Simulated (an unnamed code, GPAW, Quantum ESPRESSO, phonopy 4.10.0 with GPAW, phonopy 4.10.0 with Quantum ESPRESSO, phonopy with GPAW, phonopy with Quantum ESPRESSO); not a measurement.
# HfO2 (Fm-3m): converging finite-displacement phonons

Which setting is enough for the force constants of HfO2 (Fm-3m)?

Calculated with Quantum ESPRESSO 7.5; DFT LDA, scalar-relativistic, plane waves, JTH PAW pseudopotentials (first level).

This is a report of a sequence of runs, with most program output left out.

**1. The structure**

It takes space group Fm-3m (No. 225, cubic). The conventional cell has a = 5.115 Å, b = 5.115 Å, c = 5.115 Å, α = 90.00°, β = 90.00°, γ = 90.00°. Hf has 8 O at 2.21 Å nearest. Nearest to O lie 4 Hf at 2.21 Å. Farther neighbours and most contacts between anions are not listed.

**2. A first look**

A cheap run with smearing and empty bands tells whether the crystal has a gap, which sets the smearing width and the k meshes later on.

This step: DFT LDA, scalar-relativistic, plane waves, PAW; PAW set soft_1 (unnamed code).

Contents of input.yaml:

```yaml
crystal:
  lattice:
    - [0.0, 2.5575, 2.5575]
    - [2.5575, 0.0, 2.5575]
    - [2.5575, 2.5575, 0.0]
  atoms:
    - { symbol: Hf, position: [0.0, 0.0, 0.0] }
    - { symbol: O, position: [0.25, 0.25, 0.25] }
    - { symbol: O, position: [0.75, 0.75, 0.75] }
kpoints:
  mp_grid: { grid: [6, 6, 6] }
hamiltonian:
  xc: lda
  pseudopotentials: { kind: paw, paw: { folder: soft_1 }, xc_functional: pbe }
scf:
  occupations: { method: gaussian, width: 0.1 }
output:
  forces: true
  stress: true
  eigenvalues: true
```

Command:

```
dft run input.yaml --threads 4 --pin off --max-ram 9216MiB --backend cpu --events-out ev --progress --plain --runs-dir out
```

The job ended after 0.57 s (4 threads of Arm Neoverse V1, shared host; peak memory 0.28 GiB; 1.3 s of CPU time).

Numbers from this step:

```yaml
pressure: -16.46 GPa
gap_on_the_k_mesh: 3.506 eV
volume_per_atom: 11.15 Å³
```

A gap of 3.5 eV opens on this mesh, so the crystal is taken as an insulator; the start stands at -16 GPa.

**3. The level's own cell, Quantum ESPRESSO LDA**

A level has its own equilibrium cell, which is sought here; levels that aren't relaxed below take the first one's cell. Plane waves with JTH PAW potentials: the basis doesn't move with the atoms and converges with the cutoff.

This step: DFT LDA, scalar-relativistic, plane waves, JTH PAW pseudopotentials (Quantum ESPRESSO 7.5).

Contents of relax.py:

```python
import os
import numpy as np
from ase.io import read, write
from ase.calculators.espresso import Espresso, EspressoProfile
from ase.constraints import FixSymmetry
from ase.optimize import BFGS
from ase.filters import FrechetCellFilter

def calculator(label):
    return Espresso(profile=EspressoProfile(command='mpirun -n 4 pw.x -nk 4', pseudo_dir=os.path.abspath('pseudo')), directory=label,
                    pseudopotentials={'Hf': 'Hf.upf', 'O': 'O.upf'}, kpts=(6, 6, 6),
                    input_data=dict(ecutwfc=68.0, ecutrho=340.0, occupations='smearing', smearing='gaussian', degauss=0.002, conv_thr=1e-10,
                                    mixing_beta=0.7, electron_maxstep=200, tprnfor=True, tstress=True))

atoms = read('POSCAR')
atoms.set_constraint(FixSymmetry(atoms, symprec=1e-3))
atoms.calc = calculator('relax')
opt = BFGS(FrechetCellFilter(atoms), trajectory='relax.traj')
if not opt.run(fmax=0.002, steps=80):
    raise RuntimeError('relaxation not converged')
print('cell', atoms.cell.cellpar().round(4), 'volume per atom', round(atoms.get_volume() / len(atoms), 4))
```

Contents of POSCAR:

```
Hf O 
 1.0000000000000000
     0.0000000000000000    2.5575000000000001    2.5575000000000001
     2.5575000000000001    0.0000000000000000    2.5575000000000001
     2.5575000000000001    2.5575000000000001    0.0000000000000000
 Hf  O  
   1   2
Direct
  0.0000000000000000  0.0000000000000000 -0.0000000000000000
  0.2500000000000000  0.2500000000000000  0.2500000000000000
  0.7500000000000000  0.7500000000000000  0.7500000000000000
```

Command:

```
python relax.py
```

The steps of the relaxation:

| step | energy less that of the first step (eV) | volume (Å³) |
| --- | --- | --- |
| 1 | 0.0000 | 33.46 |
| 2 | -0.0700 | 32.81 |
| 3 | -0.1637 | 30.69 |
| 4 | -0.1651 | 30.89 |
| 5 | -0.1651 | 30.88 |

| conventional cell, symmetrised | before | after | change |
| --- | --- | --- | --- |
| a (Å) | 5.115 | 4.980 | -2.6 % |
| b (Å) | 5.115 | 4.980 | -2.6 % |
| c (Å) | 5.115 | 4.980 | -2.6 % |
| volume (Å³/atom) | 11.15 | 10.29 | -7.7 % |

The relaxed structure:

```
Hf O
1.0
     0.00000    2.49000    2.49000
     2.49000    0.00000    2.49000
     2.49000    2.49000    0.00000
Hf O
1 2
Direct
  0.00000 0.00000 0.00000
  0.25000 0.25000 0.25000
  0.75000 0.75000 0.75000
```

Numbers from this step:

- volume per atom: 10.29 Å³

The cutoff is raised for this step, since the stress converges more slowly than the forces and a low one would shrink the cell.

**4. Forces on displaced atoms, Quantum ESPRESSO LDA (own cell)**

At the zone centre all cells move alike, so single atoms of the unit cell are moved, by 0.02 Å along the few directions that symmetry leaves unlike. A plane-wave run of another program serves as the yardstick of the series.

Contents of forces.py:

```python
import os
import numpy as np
from ase.io import read, write
from ase.calculators.espresso import Espresso, EspressoProfile
from glob import glob

def calculator(label):
    return Espresso(profile=EspressoProfile(command='mpirun -n 4 pw.x -nk 4', pseudo_dir=os.path.abspath('pseudo')), directory=label,
                    pseudopotentials={'Hf': 'Hf.upf', 'O': 'O.upf'}, kpts=(6, 6, 6),
                    input_data=dict(ecutwfc=50.0, ecutrho=250.0, occupations='smearing', smearing='gaussian', degauss=0.002, conv_thr=1e-10,
                                    mixing_beta=0.7, electron_maxstep=200, tprnfor=True, tstress=False))

forces = []
for name in sorted(glob('POSCAR-*')):
    atoms = read(name, format='vasp')
    atoms.calc = calculator(name.replace('POSCAR', 'disp'))
    forces.append(atoms.get_forces())
    print(name, 'energy', round(atoms.get_potential_energy(), 6), 'eV  largest force', round(float(abs(forces[-1]).max()), 5), 'eV/A', flush=True)
np.save('forces.npy', np.array(forces))
```

Contents of POSCAR:

```
Hf O 
 1.0000000000000000
     0.0000000000000000    2.4900002999999984    2.4900002999999993
     2.4900002999999997    0.0000000000000000    2.4900002999999993
     2.4900003000000002    2.4900002999999984    0.0000000000000000
 Hf  O  
   1   2
Direct
  0.0000000000000000  0.0000000000000000  0.0000000000000000
  0.2500000000000000  0.2500000000000000  0.2500000000000001
  0.7499999999999999  0.7500000000000001  0.7499999999999999
```

Contents of displace.py:

```python
import phonopy
from phonopy.interface.calculator import read_crystal_structure, write_supercells_with_displacements

cell, info = read_crystal_structure('POSCAR', interface_mode='vasp')
ph = phonopy.Phonopy(cell, supercell_matrix=[1, 1, 1], primitive_matrix='P')
ph.generate_displacements(distance=0.02)
write_supercells_with_displacements('vasp', ph.supercell, ph.supercells_with_displacements)
ph.save('phonopy_disp.yaml')
print(len(ph.supercells_with_displacements), 'displaced supercells of', len(ph.supercell), 'atoms')
```

Command:

```
python displace.py
python forces.py
```

The largest force components lie between 0.10 and 0.18 eV/Å. The forces are taken at 50 Ry, well under the cutoff of the relaxation, so they carry a larger basis error.

**5. Force constants by phonopy, Quantum ESPRESSO LDA (own cell)**

Forces over shifts give the constants, symmetry fills in the rest, and the drift of the forces is removed so that the acoustic modes vanish at Γ.

Contents of phonons.py:

```python
import numpy as np
import phonopy

ph = phonopy.load('phonopy_disp.yaml', produce_fc=False, is_nac=False)
f = np.load('forces.npy')
ph.forces = f - f.mean(axis=1, keepdims=True)
ph.produce_force_constants()
ph.symmetrize_force_constants()
ph.run_qpoints([[0, 0, 0]])
print('THz', np.round(ph.qpoints.frequencies[0], 3))
ph.set_irreps([0, 0, 0], degeneracy_tolerance=0.05)
ph.show_irreps()
```

Command:

```
python phonons.py
```

Worked out from the results:

```yaml
highest_optical_zone_centre_mode_no_lo_to_term: 607.6 cm⁻¹
lowest_optical_zone_centre_mode: 266.9 cm⁻¹
```

No LO-TO term; unit eigenvectors of the mass-weighted matrix. Modes at Γ, with each element's share of the kinetic energy:

| mode | frequency (cm⁻¹) | symmetry | Hf % | O % |
| --- | --- | --- | --- | --- |
| 1 | 0.0 | T1u | 85 | 15 |
| 2 | 0.0 | T1u | 85 | 15 |
| 3 | 0.0 | T1u | 85 | 15 |
| 4 | 266.9 | T1u | 15 | 85 |
| 5 | 266.9 | T1u | 15 | 85 |
| 6 | 266.9 | T1u | 15 | 85 |
| 7 | 607.6 | T2g | 0 | 100 |
| 8 | 607.6 | T2g | 0 | 100 |
| 9 | 607.6 | T2g | 0 | 100 |

Displacements in mode 5 (266.9 cm⁻¹), the largest set to 1:
```
Hf1  0.00 -0.18 -0.04
O2   0.00  1.00  0.24
O3   0.00  1.00  0.24
```

Displacements in mode 7 (607.6 cm⁻¹), the largest set to 1:
```
Hf1  0.00  0.00  0.00
O2   1.00  0.43 -0.82
O3  -1.00 -0.43  0.82
```

The lowest optical mode at Γ lies at 267 cm⁻¹.

**6. Displaced cells, shift 0.02 Å**

A small shift can drown in the noise of the forces and a large one picks up anharmonic terms, so the shift is scanned. Plane waves don't move with the atoms and converge with the cutoff; the PAW setups add fixed atomic parts.

This step: DFT LDA, scalar-relativistic, plane waves, GPAW PAW setups (GPAW 26.7.0).

Contents of forces.py:

```python
import os
import numpy as np
from ase.io import read, write
from gpaw import GPAW, PW, FermiDirac
from glob import glob
from ase.parallel import parprint, world

def calculator(label):
    return GPAW(mode=PW(650), xc='LDA', kpts={'size': (8, 8, 8), 'gamma': True}, occupations=FermiDirac(0.01),
                convergence={'forces': 1e-4, 'density': 1e-7}, maxiter=200, txt=label + '.txt')

forces = []
for name in sorted(glob('POSCAR-*')):
    atoms = read(name, format='vasp')
    atoms.calc = calculator(name.replace('POSCAR', 'disp'))
    forces.append(atoms.get_forces())
    parprint(name, 'energy', round(atoms.get_potential_energy(), 6), 'eV  largest force', round(float(abs(forces[-1]).max()), 5), 'eV/A', flush=True)
if world.rank == 0:
    np.save('forces.npy', np.array(forces))
```

POSCAR is that of step 4.

displace.py is that of step 4.

Command:

```
python displace.py
mpirun -n 4 gpaw python forces.py
```

The largest force components lie between 0.10 and 0.18 eV/Å.

**7. Force constants by phonopy, shift 0.02 Å**

phonons.py is that of step 5.

Command:

```
python phonons.py
```

The highest optical mode goes from 608 cm⁻¹ in the first run to 611 cm⁻¹ in the same cell.

**8. The two compared: Quantum ESPRESSO LDA JTH PAW 50 (own cell) and GPAW LDA 650, shift 0.02 A**

Both runs label their modes, so like is set beside like.

Numbers from this step:

```yaml
root_mean_square_difference: 3.91 cm⁻¹
largest_difference: 4.63 cm⁻¹
```

Optical modes, paired by symmetry label. Frequencies side by side, by row:

| q (reciprocal lattice) | mode | Quantum ESPRESSO LDA JTH PAW 50 (own cell) (cm⁻¹) | GPAW LDA 650, shift 0.02 A (cm⁻¹) |
| --- | --- | --- | --- |
| 0 0 0 | 4 | 266.9 | 271.5 |
| 0 0 0 | 5 | 266.9 | 271.5 |
| 0 0 0 | 6 | 266.9 | 271.5 |
| 0 0 0 | 7 | 607.6 | 610.6 |
| 0 0 0 | 8 | 607.6 | 610.6 |
| 0 0 0 | 9 | 607.6 | 610.6 |

The largest difference on the solved modes is 4.6 cm⁻¹, 0.76 % of the first level's highest frequency, on a mode that goes from 267 to 272 cm⁻¹.

**9. Forces on displaced atoms, shift 0.001 Å**

forces.py is that of step 6.

POSCAR is that of step 6.

displace.py, as its differences from that of step 6:

```diff
@@ -5,3 +5,3 @@
 ph = phonopy.Phonopy(cell, supercell_matrix=[1, 1, 1], primitive_matrix='P')
-ph.generate_displacements(distance=0.02)
+ph.generate_displacements(distance=0.001)
 write_supercells_with_displacements('vasp', ph.supercell, ph.supercells_with_displacements)
```

Command:

```
python displace.py
mpirun -n 4 gpaw python forces.py
```

The largest force components lie between 0.0052 and 0.0091 eV/Å.

**10. From forces to phonons, shift 0.001 Å**

phonons.py is that of step 7.

Command:

```
python phonons.py
```

The highest optical mode goes from 608 cm⁻¹ in the first run to 611 cm⁻¹ in the same cell.

**11. Side by side: Quantum ESPRESSO LDA JTH PAW 50 (own cell) and GPAW LDA 650, shift 0.001 A**

Worked out from the results:

```
root-mean-square difference : 3.68 cm⁻¹
largest difference          : 4.23 cm⁻¹
```

Optical modes, paired by symmetry label. Frequencies side by side, by row:

| q (reciprocal lattice) | mode | Quantum ESPRESSO LDA JTH PAW 50 (own cell) (cm⁻¹) | GPAW LDA 650, shift 0.001 A (cm⁻¹) |
| --- | --- | --- | --- |
| 0 0 0 | 4 | 266.9 | 271.1 |
| 0 0 0 | 5 | 266.9 | 271.1 |
| 0 0 0 | 6 | 266.9 | 271.1 |
| 0 0 0 | 7 | 607.6 | 610.6 |
| 0 0 0 | 8 | 607.6 | 610.6 |
| 0 0 0 | 9 | 607.6 | 610.6 |

The largest difference on the solved modes is 4.2 cm⁻¹, 0.70 % of the first level's highest frequency, on a mode that goes from 267 to 271 cm⁻¹.

**12. Displaced cells, shift 0.005 Å**

forces.py is that of step 9.

POSCAR is that of step 9.

displace.py, as its differences from that of step 9:

```diff
@@ -5,3 +5,3 @@
 ph = phonopy.Phonopy(cell, supercell_matrix=[1, 1, 1], primitive_matrix='P')
-ph.generate_displacements(distance=0.001)
+ph.generate_displacements(distance=0.005)
 write_supercells_with_displacements('vasp', ph.supercell, ph.supercells_with_displacements)
```

Command:

```
python displace.py
mpirun -n 4 gpaw python forces.py
```

The largest force components lie between 0.026 and 0.045 eV/Å.

**13. From forces to phonons, shift 0.005 Å**

phonons.py is that of step 10.

Command:

```
python phonons.py
```

The highest optical mode goes from 607.6 cm⁻¹ in the first run to 610.5 cm⁻¹ in the same cell.

**14. Side by side: Quantum ESPRESSO LDA JTH PAW 50 (own cell) and GPAW LDA 650, shift 0.005 A**

Numbers from this step:

```yaml
root_mean_square_difference: 3.65 cm⁻¹
largest_difference: 4.25 cm⁻¹
```

Optical modes, paired by symmetry label. Frequencies side by side, by row:

| q (reciprocal lattice) | mode | Quantum ESPRESSO LDA JTH PAW 50 (own cell) (cm⁻¹) | GPAW LDA 650, shift 0.005 A (cm⁻¹) |
| --- | --- | --- | --- |
| 0 0 0 | 4 | 266.9 | 271.1 |
| 0 0 0 | 5 | 266.9 | 271.1 |
| 0 0 0 | 6 | 266.9 | 271.1 |
| 0 0 0 | 7 | 607.6 | 610.5 |
| 0 0 0 | 8 | 607.6 | 610.5 |
| 0 0 0 | 9 | 607.6 | 610.5 |

The largest difference on the solved modes is 4.2 cm⁻¹, 0.70 % of the first level's highest frequency, on a mode that goes from 267 to 271 cm⁻¹.

**15. Forces on displaced atoms, shift 0.05 Å**

forces.py is that of step 12.

POSCAR is that of step 12.

displace.py, as its differences from that of step 12:

```diff
@@ -5,3 +5,3 @@
 ph = phonopy.Phonopy(cell, supercell_matrix=[1, 1, 1], primitive_matrix='P')
-ph.generate_displacements(distance=0.005)
+ph.generate_displacements(distance=0.05)
 write_supercells_with_displacements('vasp', ph.supercell, ph.supercells_with_displacements)
```

Command:

```
python displace.py
mpirun -n 4 gpaw python forces.py
```

The largest force components lie between 0.27 and 0.45 eV/Å.

**16. Force constants by phonopy, shift 0.05 Å**

phonons.py is that of step 13.

Command:

```
python phonons.py
```

The highest optical mode goes from 608 cm⁻¹ in the first run to 611 cm⁻¹ in the same cell.

**17. The two compared: Quantum ESPRESSO LDA JTH PAW 50 (own cell) and GPAW LDA 650, shift 0.05 A**

Numbers from this step:

```yaml
root_mean_square_difference: 5.44 cm⁻¹
largest_difference: 6.76 cm⁻¹
```

Optical modes, paired by symmetry label. Frequencies side by side, by row:

| q (reciprocal lattice) | mode | Quantum ESPRESSO LDA JTH PAW 50 (own cell) (cm⁻¹) | GPAW LDA 650, shift 0.05 A (cm⁻¹) |
| --- | --- | --- | --- |
| 0 0 0 | 4 | 266.9 | 273.6 |
| 0 0 0 | 5 | 266.9 | 273.6 |
| 0 0 0 | 6 | 266.9 | 273.6 |
| 0 0 0 | 7 | 607.6 | 611.2 |
| 0 0 0 | 8 | 607.6 | 611.2 |
| 0 0 0 | 9 | 607.6 | 611.2 |

The largest difference on the solved modes is 6.8 cm⁻¹, 1.1 % of the first level's highest frequency, on a mode that goes from 267 to 274 cm⁻¹.

**18. Forces on displaced atoms, shift 0.1 Å**

forces.py is that of step 15.

POSCAR is that of step 15.

displace.py, as its differences from that of step 15:

```diff
@@ -5,3 +5,3 @@
 ph = phonopy.Phonopy(cell, supercell_matrix=[1, 1, 1], primitive_matrix='P')
-ph.generate_displacements(distance=0.05)
+ph.generate_displacements(distance=0.1)
 write_supercells_with_displacements('vasp', ph.supercell, ph.supercells_with_displacements)
```

Command:

```
python displace.py
mpirun -n 4 gpaw python forces.py
```

The largest force components lie between 0.56 and 0.92 eV/Å.

**19. From forces to phonons, shift 0.1 Å**

phonons.py is that of step 16.

Command:

```
python phonons.py
```

The highest optical mode goes from 608 cm⁻¹ in the first run to 614 cm⁻¹ in the same cell.

**20. Side by side: Quantum ESPRESSO LDA JTH PAW 50 (own cell) and GPAW LDA 650, shift 0.1 A**

Numbers from this step:

| Item | Value |
| --- | --- |
| root-mean-square difference | 10.83 cm⁻¹ |
| largest difference | 14.1 cm⁻¹ |

Optical modes, paired by symmetry label. Frequencies side by side, by row:

| q (reciprocal lattice) | mode | Quantum ESPRESSO LDA JTH PAW 50 (own cell) (cm⁻¹) | GPAW LDA 650, shift 0.1 A (cm⁻¹) |
| --- | --- | --- | --- |
| 0 0 0 | 4 | 266.9 | 281 |
| 0 0 0 | 5 | 266.9 | 281 |
| 0 0 0 | 6 | 266.9 | 281 |
| 0 0 0 | 7 | 607.6 | 613.5 |
| 0 0 0 | 8 | 607.6 | 613.5 |
| 0 0 0 | 9 | 607.6 | 613.5 |

The largest difference on the solved modes is 14.1 cm⁻¹, 2.3 % of the first level's highest frequency, on a mode that goes from 267 to 281 cm⁻¹.

**21. Displaced cells, shift 0.2 Å**

forces.py is that of step 18.

POSCAR is that of step 18.

displace.py, as its differences from that of step 18:

```diff
@@ -5,3 +5,3 @@
 ph = phonopy.Phonopy(cell, supercell_matrix=[1, 1, 1], primitive_matrix='P')
-ph.generate_displacements(distance=0.1)
+ph.generate_displacements(distance=0.2)
 write_supercells_with_displacements('vasp', ph.supercell, ph.supercells_with_displacements)
```

Command:

```
python displace.py
mpirun -n 4 gpaw python forces.py
```

The largest force components lie between 1.4 and 1.9 eV/Å.

**22. Force constants by phonopy, shift 0.2 Å**

phonons.py is that of step 19.

Command:

```
python phonons.py
```

The highest optical mode goes from 608 cm⁻¹ in the first run to 622 cm⁻¹ in the same cell.

**23. Side by side: Quantum ESPRESSO LDA JTH PAW 50 (own cell) and GPAW LDA 650, shift 0.2 A**

Numbers from this step:

```
root-mean-square difference : 30.21 cm⁻¹
largest difference          : 40.1 cm⁻¹
```

Optical modes, paired by symmetry label. Frequencies side by side, by row:

| q (reciprocal lattice) | mode | Quantum ESPRESSO LDA JTH PAW 50 (own cell) (cm⁻¹) | GPAW LDA 650, shift 0.2 A (cm⁻¹) |
| --- | --- | --- | --- |
| 0 0 0 | 4 | 266.9 | 307 |
| 0 0 0 | 5 | 266.9 | 307 |
| 0 0 0 | 6 | 266.9 | 307 |
| 0 0 0 | 7 | 607.6 | 622.3 |
| 0 0 0 | 8 | 607.6 | 622.3 |
| 0 0 0 | 9 | 607.6 | 622.3 |

The largest difference on the solved modes is 40.1 cm⁻¹, 6.6 % of the first level's highest frequency, on a mode that goes from 267 to 307 cm⁻¹.

**24. All levels side by side**

Results are set side by side.

Optical modes at the zone centre, no LO-TO term. Levels:

| level | volume (Å³/atom) | highest (cm⁻¹) | median (cm⁻¹) | lowest optical (cm⁻¹) | imaginary modes |
| --- | --- | --- | --- | --- | --- |
| Quantum ESPRESSO LDA JTH PAW 50 (own cell) | 10.29 | 607.6 | 437.2 | 266.9 | 0 |
| GPAW LDA 650, shift 0.02 A | 10.29 | 610.6 | 441 | 271.5 | 0 |
| GPAW LDA 650, shift 0.001 A | 10.29 | 610.6 | 440.8 | 271.1 | 0 |
| GPAW LDA 650, shift 0.005 A | 10.29 | 610.5 | 440.8 | 271.1 | 0 |
| GPAW LDA 650, shift 0.05 A | 10.29 | 611.2 | 442.4 | 273.6 | 0 |
| GPAW LDA 650, shift 0.1 A | 10.29 | 613.5 | 447.2 | 281 | 0 |
| GPAW LDA 650, shift 0.2 A | 10.29 | 622.3 | 464.6 | 307 | 0 |

The highest mode spans 607.6 to 622.3 cm⁻¹ over the rows.

**25. Results**

| Quantity | Value |
| --- | --- |
| space group after relaxation | Fm-3m |
| highest and lowest optical mode, Quantum ESPRESSO LDA JTH PAW 50 (own cell) | 608 and 267 cm⁻¹ |
| highest and lowest optical mode, GPAW LDA 650, shift 0.02 A | 611 and 272 cm⁻¹ |
| highest and lowest optical mode, GPAW LDA 650, shift 0.001 A | 611 and 271 cm⁻¹ |
| highest and lowest optical mode, GPAW LDA 650, shift 0.005 A | 610 and 271 cm⁻¹ |
| highest and lowest optical mode, GPAW LDA 650, shift 0.05 A | 611 and 274 cm⁻¹ |
| highest and lowest optical mode, GPAW LDA 650, shift 0.1 A | 614 and 281 cm⁻¹ |
| highest and lowest optical mode, GPAW LDA 650, shift 0.2 A | 622 and 307 cm⁻¹ |
| highest optical zone-centre mode (no LO-TO term) (first level) | 607.6 cm⁻¹ |

What this shows: Beside shift 0.02 A, shift 0.001 A, shift 0.005 A and shift 0.05 A hold all modes within the tolerance of 6 cm⁻¹, while shift 0.2 A moves one by 35.5 cm⁻¹. Against the plane-wave reference shift 0.02 A misses by 0.64 % of its highest frequency (root mean square), an offset that the series doesn't resolve (program, basis, potentials). With Quantum ESPRESSO LDA the optical modes of HfO2 at the zone centre run from 267 to 608 cm⁻¹, so it is stable at Γ. Without the LO-TO term the highest polar mode is the transverse one. No row of the table has an imaginary mode at the zone centre; other wavevectors were not solved. All members share one cell. Only the limit of small shifts gives harmonic frequencies; anharmonic terms grow as the square of the shift, soonest in soft modes. Linewidths and thermal expansion are left out. Spin-orbit coupling is left out, which can matter for the heavy elements here. The unnamed code's run uses PAW files made for PBE under another functional.

[Host names and launcher messages were left out of these logs when they were recorded.]

[Logs are printed without paths, hosts, clocks, repeated set-up lines and the standing remarks that a program may print on its own settings, such as how far it seeks lower states.]

[Hosts, paths, dates, database ids (printed as entryN), source tags and the programs' standing remarks are cut or masked in the printed files.]
